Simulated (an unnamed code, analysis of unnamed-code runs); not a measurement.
# The antisite Sr_Al in SrAl2S4 (Cccm) at charge 0, part 2 of 2

Wanted: the geometry of Sr_Al at charge 0 in SrAl2S4 (Cccm), and the states that it brings. We take a cell of 56 host atoms with 1 Al taken out and 1 Sr put in.

unnamed code; plane-wave PAW DFT, PBEsol; relaxation and single points of a defect supercell.

So far: Set-up; Relaxation, PBEsol.

## Step 3: Single point on the relaxed structure

Level of this step: plane-wave PAW DFT, PBEsol; single point of a neutral defect supercell on the structure relaxed with PBEsol (unnamed code).

This run also reports how far each state near the gap is spread, and the spin density at the nuclei.

q0_M1.point/input.yaml reads:

```yaml
crystal:
  checkpoint: "../q0_M1.relax_smeared.run"
  host: checkpoint
basis:
  ecutwfc: 420
  xc_grid: 2
hamiltonian:
  xc: pbesol
kpoints:
  mp_grid: { grid: [1, 1, 1] }
magnetization:
  spin_polarized: true
  initial_magnetization: 1
  spin_locking: { lock_magnetization: hard }
scf:
  occupations: { method: fermi_dirac, width: 0.01 }
  max_iter: 60
output:
  forces: true
  eigenvalues: true
  charged_corrections:
    epsilon: [5.15, 4.65, 4.64]
    static_epsilon: [9.32, 8.46, 7.92]
    defect_position: [0.618609, 0.381391, 0.619814]
  eigenstates: { localisation: true }
  populations: true
  efg: {}
  band_densities: [{ bands: [v1, v1] }, { bands: [c1, c1] }]
  write_density: true
  write_potential: true
  volumetric_format: npy
checkpoint:
  read: "../q0_M1.relax_smeared.run"
  write: "../q0_M1.point.run"
  compress: false
  write_wavefunctions: false
  write_every: 100000
```

Started as:

```console
$ dft run input.yaml --threads 4 --pin off --max-ram 7536MiB --backend cpu --events-out ev --progress --plain --runs-dir out
```

Numbers of over 12 decimals in the logs are rounded to 6 here.

What it wrote:

```text
[...]
crystal.checkpoint: the structure is that of <dir>, a `relax` run, at its step 13: its result, under pbesol at a charge of 0 e; 56 atoms read, 0 with a starting moment; crystal.structure_sha256 for this input is
Sr: output.efg is read without spin–orbit coupling, which moves field gradients at and beside such atoms by some per cent and up to a factor of two; PAW files take it under magnetization.noncollinear and magnetization.spin_orbit
[...]
Crystal: 56 atoms, lattice volume = 1277.713 Å³
Basis set: ecut = 420 eV, 24919 PW (Γ), exchange–correlation on 200×162×160 points (8 copies of the dense FFT grid, shifted against one another)
Bands: 220, of which v1, the nominal top of the filled ones, is band 164 counted from 1 (163 counted from 0)
Symmetry: 1 space group operations
[...]
k-points: 1
[...]
Starting moments: Σ|m| = 1 μB on 56 of 56 sites; this step starts from the density that it was given
[...]
SCF iter   1: F=—  HF=-67695.892041 eV  |F-HF|=—  |Δ(HF+E_count)|=         —  Δρ=3.82e-7 (↑3.44e-7 ↓3.82e-7)  dr2=9.48e-9  dr2_m=9.46e-11  M=1.000 μB ∫|m|=1.091 μB  β_m=0.30  ethr=9.18e-12  ⟨swp⟩=5.0  Hψ=1084  notcnv=0
[...]
spin=Collinear: Resta preconditioning applied to the charge; magnetization (m = ρ↑ − ρ↓) channel mixes plain (no charge-response kernel on spin).
SCF iter   2: F=-67695.892041 eV  HF=-67695.892041 eV  |F-HF|=6.33e-9  |Δ(HF+E_count)|=   3.26e-9  Δρ=2.77e-7 (↑2.69e-7 ↓2.77e-7)  dr2=5.31e-9  dr2_m=2.97e-11  M=1.000 μB ∫|m|=1.091 μB  ethr=2.90e-12  ⟨swp⟩=7.0  Hψ=2028  notcnv=0
SCF 1 converged in 2 iterations: F = -67695.892041 eV  dr2 = 5.31e-9
[...]
SCF converged after 2 iterations
Magnetization: 1.0000 μB (164.0000 up, 163.0000 down)
Absolute magnetization: 1.0891 μB (∫|ρ↑−ρ↓|, with the PAW one-centre terms)
[...]
Per-site moments (μB) at R_I (Å): [(2.496155170745491e-6, 1.249285), (0.000182098, 1.244298), (0.000516854, 1.219246), [... 53 left out ...]
Free energy (F): -67695.892041 eV
[...]
Internal energy: -67695.892041 eV  (E = F + TS)
E sigma→0 (E₀):  -67695.892041 eV
Fermi energy:    5.063561 (↑ 6.584705, ↓ 5.030050) eV
[...]
--- Forces (eV/Å), atoms counted from 1 ---
  atom   1  Sr    -0.00084897    -0.00001155     0.00032799
  atom   2  Sr     0.00135097     0.00137373     0.00106430
  [... 1 atom left out ...]
  atom   4  Sr    -0.00003017     0.00151320    -0.00022542
  [... 3 atoms left out ...]
  atom   8  Sr    -0.00005043    -0.00130992    -0.00051632
  [... 3 atoms left out ...]
  atom  12  Sr     0.00277655     0.00263294    -0.00045280
  [... 1 atom left out ...]
  atom  14  Al    -0.00883656    -0.00489780     0.00194008
  atom  15  Al     0.00311468     0.00048371     0.00170509
  [... 10 atoms left out ...]
  atom  26  S     -0.00408632    -0.00242271    -0.00000877
  [... 1 atom left out ...]
  atom  28  S     -0.00397478    -0.00222324    -0.00040886
  [... 2 atoms left out ...]
  atom  31  S      0.00452037     0.00193472    -0.00030220
  [... 16 atoms left out ...]
  atom  48  S     -0.00248014    -0.00038061    -0.00196491
  [... 5 atoms left out ...]
  atom  54  S      0.00135200     0.00067784    -0.00010468
  [... 2 atoms left out ...]
  max |Σ_I F_I| component: 1.77e-5 eV/Å
--- PAW observables at the nuclei: V_zz in 10²¹ V/m², potentials from the cell's mean, atoms counted from 1 ---
  [... 6 lines on atoms farther from the defect left out ...]
  atom   4  Sr V_zz =    +2.679415   η = 0.8560   by run symmetry: allowed
            electrostatic potential = -5506.528772 V   contact ρ = 400380.391702 e/Å³   contact ρ_s (e/Å³): all electrons -0.021637, valence -0.021516
  [... 6 lines on atoms farther from the defect left out ...]
  atom   8  Sr V_zz =    +2.815778   η = 0.7468   by run symmetry: allowed
[...]
atom  12  Sr V_zz =    -5.460440   η = 0.3447   by run symmetry: allowed
[...]
atom  14  Al V_zz =    +2.036458   η = 0.4582   by run symmetry: allowed
[...]
atom  15  Al V_zz =    -2.448355   η = 0.6196   by run symmetry: allowed
[...]
atom  26  S  V_zz =    -5.463718   η = 0.4825   by run symmetry: allowed
[...]
atom  28  S  V_zz =    +7.761782   η = 0.0632   by run symmetry: allowed
[...]
atom  31  S  V_zz =   +11.383500   η = 0.4247   by run symmetry: allowed
[...]
atom  48  S  V_zz =    +4.842890   η = 0.8217   by run symmetry: allowed
[...]
atom  54  S  V_zz =    +6.095989   η = 0.7460   by run symmetry: allowed
[...]
--- Band table (eV) ---
[...]
--- Löwdin populations: 56 sites ---
  site symbol       q [e]    m [muB]
     0     Sr      8.3074    -0.0001
     1     Sr      8.3210    -0.0002
  [... 1 atom left out ...]
     3     Sr      8.3294    -0.0004
  [... 3 atoms left out ...]
     7     Sr      8.3254    -0.0003
  [... 3 atoms left out ...]
    11     Sr      8.3212     0.0102
  [... 1 atom left out ...]
    13     Al      2.5534    -0.0014
    14     Al      2.5149    -0.0071
  [... 10 atoms left out ...]
    25      S      6.6521     0.0007
  [... 1 atom left out ...]
    27      S      6.7971     0.0399
  [... 2 atoms left out ...]
    30      S      6.6661     0.4082
  [... 16 atoms left out ...]
    47      S      6.7897     0.1058
  [... 5 atoms left out ...]
    53      S      6.8282     0.0210
  [... 2 atoms left out ...]
  spilling = 0.012852 (of n_electrons = 327.000000)
--- Band densities, each state counted as filled ---
  window                                       electrons  max residual (eV)  cut levels
  bands: [v1, v1]                    1.000000 + 1.000000             9.4e-6           0
  bands: [c1, c1]                    1.000000 + 1.000000             2.2e-5           0
```

The job ended after 18 s (4 threads of Arm Neoverse V1, shared host; peak memory 1.9 GiB).

States next to the filling edge at the first k-point, on the run's own zero (eigenstates.tsv). The participation number counts the atoms that a state is spread over, of 56; bands count from 0.

```
spin  band  energy (eV)  occupation  participation  largest share on  share
down   157        4.438        1.00           29.0               S48   0.09
down   158        4.467        1.00           26.6               S45   0.08
down   159        4.517        1.00           15.8               S54   0.20
down   160        4.556        1.00           19.9               S35   0.07
down   161        4.761        1.00           11.1               S28   0.20
down   162        4.821        1.00            9.2               S48   0.23
down   163        5.240        0.00            5.8               S31   0.34
down   164        8.288        0.00           29.3               Sr2   0.10
down   165        8.400        0.00           37.3               Sr6   0.07
down   166        8.611        0.00           37.9              Al13   0.06
down   167        8.761        0.00           31.1              Al24   0.06
  up   158        4.437        1.00           28.7               S54   0.07
  up   159        4.500        1.00           19.1               S54   0.17
  up   160        4.553        1.00           19.2               S35   0.07
  up   161        4.731        1.00           12.5               S28   0.19
  up   162        4.772        1.00           11.1               S54   0.24
  up   163        4.888        1.00            9.6               S31   0.20
  up   164        8.282        0.00           29.0               Sr2   0.10
  up   165        8.390        0.00           37.1               Sr6   0.07
  up   166        8.607        0.00           38.2              Al13   0.06
  up   167        8.756        0.00           31.6              Al24   0.05
  up   168        8.848        0.00           47.4              Al11   0.04
```

Under PBEsol at the zone centre alone, the highest filled state is spin up, spread over 10 of 56 atoms, and the lowest empty one, 0.35 eV above it, is spin down, spread over 6 of 56 atoms.

Löwdin populations of the atoms near the centre, and their excess over far atoms of the same element, which can also hold differences between inequivalent host sites (the log counts sites from 0):

```
atom  distance from the centre (Å)  electrons  excess
Sr12                          0.78      8.321   0.014
 S28                          2.26      6.797   0.243
 S54                          2.47      6.828   0.274
 S48                          2.74      6.790   0.235
 S31                          2.96      6.666   0.112
Al14                          3.04      2.553   0.099
Al15                          3.12      2.515   0.061
 Sr8                          3.62      8.325   0.018
```

The largest moments in the atoms' spheres: S31 0.25, S27 0.14, S48 0.06, S32 0.03, Al16 0.03, Sr12 0.02 μB.

Isotropic hyperfine couplings from the contact spin densities (Fermi contact term with core polarisation, no dipolar part), the largest:

```
atom  isotope  distance from the centre (Å)  contact spin density (e/Å³)  A (MHz)
 S27      33S                          5.58                         1.84     93.7
Al16     27Al                          5.33                        0.389     67.2
 S31      33S                          2.96                        0.865     44.0
Al15     27Al                          3.12                      -0.0598    -10.3
Al18     27Al                          5.11                       0.0218      3.8
 S48      33S                          2.74                       0.0625      3.2
Al14     27Al                          3.04                      -0.0175     -3.0
 S42      33S                          5.80                       0.0454      2.3
Sr12     87Sr                          0.78                       0.0761     -2.2
Al11     27Al                          5.96                       0.0124      2.1
```

Spin density in the ab plane at fractional z = 0.620, through the centre, with atoms of Sr and Al and S within 0.45 Å of it.

Ten even steps from '0' (-0.04 × 1e-2 e/Å³) to '9' (3.37 × 1e-2 e/Å³), each cell a mean:
```
00000000000000000000000000000000000000000
00000000000000000000000000000000000000000
00000000000000000000000000000000000000000
00000000000000000000000000000000000000000
00000000000000000000000000000000000000000
00000000000000000000000000000000000000000
00000000000000000000000000000000000000000
00000000000000000000011000000000000000000
00000000000000000000012320000000000000000
00000000000000000000001464000000000000000
00000000000000000000000135300000000000000
00000000000000000000013101210000000000000
00000000000000000000004950000000000000000
00000000000000000000000252000000000000000
00000000000000000000000100000000000000000
00000000000000000000000000000000000000000
00000000000000000000000000000000000000000
00000000000000000000000000000000000000000
00000000000000000000000000000010023100000
00000000000000000000000000000001026520000
01110000000000000000000000000000003531000
00243000000000000000000000000000000121000
00134100000000000000000000000000000000000
00001100000000000000000000000000000000000
```
Columns run along a (14.7 Å), rows up along b (12.0 Å). Atoms in or near the plane, at fractional coordinates: Sr at (0.36, 0.89), Sr at (0.87, 0.38), Al at (0.12, 0.88), Sr at (0.59, 0.44), Al at (0.13, 0.37), Al at (0.62, 0.87), S at (0.33, 0.68), S at (0.82, 0.18), S at (0.34, 0.16), S at (0.84, 0.66), S at (0.08, 0.08), S at (0.08, 0.58), S at (0.58, 0.08).

Valence density in the ab plane at fractional z = 0.620, through the centre, with atoms of Sr and Al and S within 0.45 Å of it. It is the smooth field of the valence electrons, not physical close to the nuclei.

Ten even steps from '0' (0.0 e/Å³) to '9' (2.6 e/Å³), each cell a mean:
```
00001221100023320000000011211000000000000
00000010000026985100000000110000000000000
00000000000014989620000000000000000000000
00000000000001489941000000000000000000000
00000000111100024531000000000110000000000
00000000123321000110000000001122110000000
00000000013433200000000000000124432000000
01110000002333320000001110000013433210000
01233100000234431000001122100001344320000
01244320000012221000000123210000123321000
00134432000000000000111112221000001110000
00012332100000000000255311111000000000000
00001221100000000000269962000000133200000
00000011000000000000037995100000269852000
00000000000000000000002575200000149787200
00000000000000000000000012100000015889610
00000000111000000000000000000111000257520
00000000122210000000000000000123211001110
00000000013432100000000000000124332100000
01110000002343310000001110000013333210000
01333100000234421000012332100001344310000
01344320000012321000002344310000012210000
00134432000000110000001233431000000000000
00013332100000000000000123331000000000000
```
Columns run along a (14.7 Å), rows up along b (12.0 Å). Atoms in or near the plane, at fractional coordinates: Sr at (0.36, 0.89), Sr at (0.87, 0.38), Al at (0.12, 0.88), Sr at (0.59, 0.44), Al at (0.13, 0.37), Al at (0.62, 0.87), S at (0.33, 0.68), S at (0.82, 0.18), S at (0.34, 0.16), S at (0.84, 0.66), S at (0.08, 0.08), S at (0.08, 0.58), S at (0.58, 0.08).

Electrostatic potential energy in the ab plane at fractional z = 0.620, through the centre, with atoms of Sr and Al and S within 0.45 Å of it. With pseudopotentials it is smooth inside the atoms' cores, unlike the true potential.

Ten even steps from '0' (-39 eV) to '9' (10 eV), each cell a mean:
```
87666788999864468999998777889999999999999
97556578999851003689998655679999999999999
98657756899873000168998657657899999999999
99865665789987300037899866765799999999999
99997655788999863247899987555689999999999
99999888876568988778899999877777899999999
99999999984113799999999999999873247999999
99899999997211279999999999999984112699999
98655899999742148999999877899998521379999
98621369999987668999899875689999975579999
99852137999999999988777887789999999899999
99986446899999999987622478899998888999999
98777788999999999998610016899998754689999
98655568999999999999840001789998610026899
99756766899999999999986311589999730000589
99975676689999999999998866789999973000168
99998655578999999999999998899999998521268
99999887777789999999999999999875689887678
99999999986335899999999999999962125899889
99889999997211489999998899999984122599999
98645899999731269999997446899998522489999
98521269999986578999997311489999987789999
99841127999999999999999621158999999999999
98886446899888899999999875358999999999999
```
Columns run along a (14.7 Å; values clipped at the 3rd and 97th percentile), rows up along b (12.0 Å). Atoms in or near the plane, at fractional coordinates: Sr at (0.36, 0.89), Sr at (0.87, 0.38), Al at (0.12, 0.88), Sr at (0.59, 0.44), Al at (0.13, 0.37), Al at (0.62, 0.87), S at (0.33, 0.68), S at (0.82, 0.18), S at (0.34, 0.16), S at (0.84, 0.66), S at (0.08, 0.08), S at (0.08, 0.58), S at (0.58, 0.08).

From the caveats of place-levels on the PBEsol run of this state at the zone centre alone, each cut to its opening words:

- charge 0 (1 μB): its only k-point is the zone centre, where a defect's energies can be off by tenths of an eV or more
- charge 0 (1 μB): its displacements don't fall off away from the defect: farther atoms stand 0.039 Å off the host's places
- charge 0 (1 μB): flagged: stability check not made

## Step 4: Outcome

| Quantity | Value |
| --- | --- |
| charge | 0 |
| total moment | 1.00 μB, locked in the input |
| energy gained in the first finished relaxation of this state as set up | 5.19 eV, from the randomly displaced start |
| largest displacement from the ideal sites | 0.79 Å |
| neighbours of Sr12 | S 2.66, S 2.70, S 2.80, S 2.91, S 3.01, Al 3.17 Å |
| move of Sr12 off its site | 0.78 Å |
| highest filled state at the first k-point | spin up, spread over 10 of 56 atoms |
| lowest empty state at the first k-point | 0.35 eV above it, spin down, spread over 6 of 56 atoms |
| largest moment in an atom's sphere | 0.25 μB on S31 |
| largest contact hyperfine coupling | 94 MHz (33S, S27) |

In words: At charge 0 the cell relaxes by 5.19 eV from its start (a figure that depends in part on that start) in its first finished relaxation; after the last one (PBEsol) atoms stand up to 0.79 Å from the ideal sites; at the first k-point the highest filled state is spread over 10 of 56 atoms and the lowest empty one lies 0.35 eV above it. place-levels (PBEsol) holds charge 0 at 1 μB, and puts (0/−1) at 0.73 eV above the valence top, with a gap of 3.80 eV. The energy fell by 5.191 eV from the randomly displaced start; against the sites as typed, S31 ends farthest off, by 0.79 Å, once the mean shift is taken out. Sr12 ends 0.78 Å from where it was put, so the defect's name tells the start alone. What this leaves open: sampling at the zone centre alone can move energies of charged and open-shell states by tenths of an eV or more in cells of this size; PBEsol makes the gap too small and tends to spread out bound carriers.

[Logs are printed without paths, hosts, clocks, repeated set-up lines and the standing remarks that a program may print on its own settings, such as how far it seeks lower states.]

[Hosts, paths, dates, database ids (printed as entryN), source tags and the programs' standing remarks are cut or masked in the printed files.]

[A defect's name tells the site on which it was built; relaxed atoms can leave that site.]

[For some hosts the program warned that the k-mesh of the response run may be too coarse for force constants and the static dielectric constant; such warnings are not shown here.]
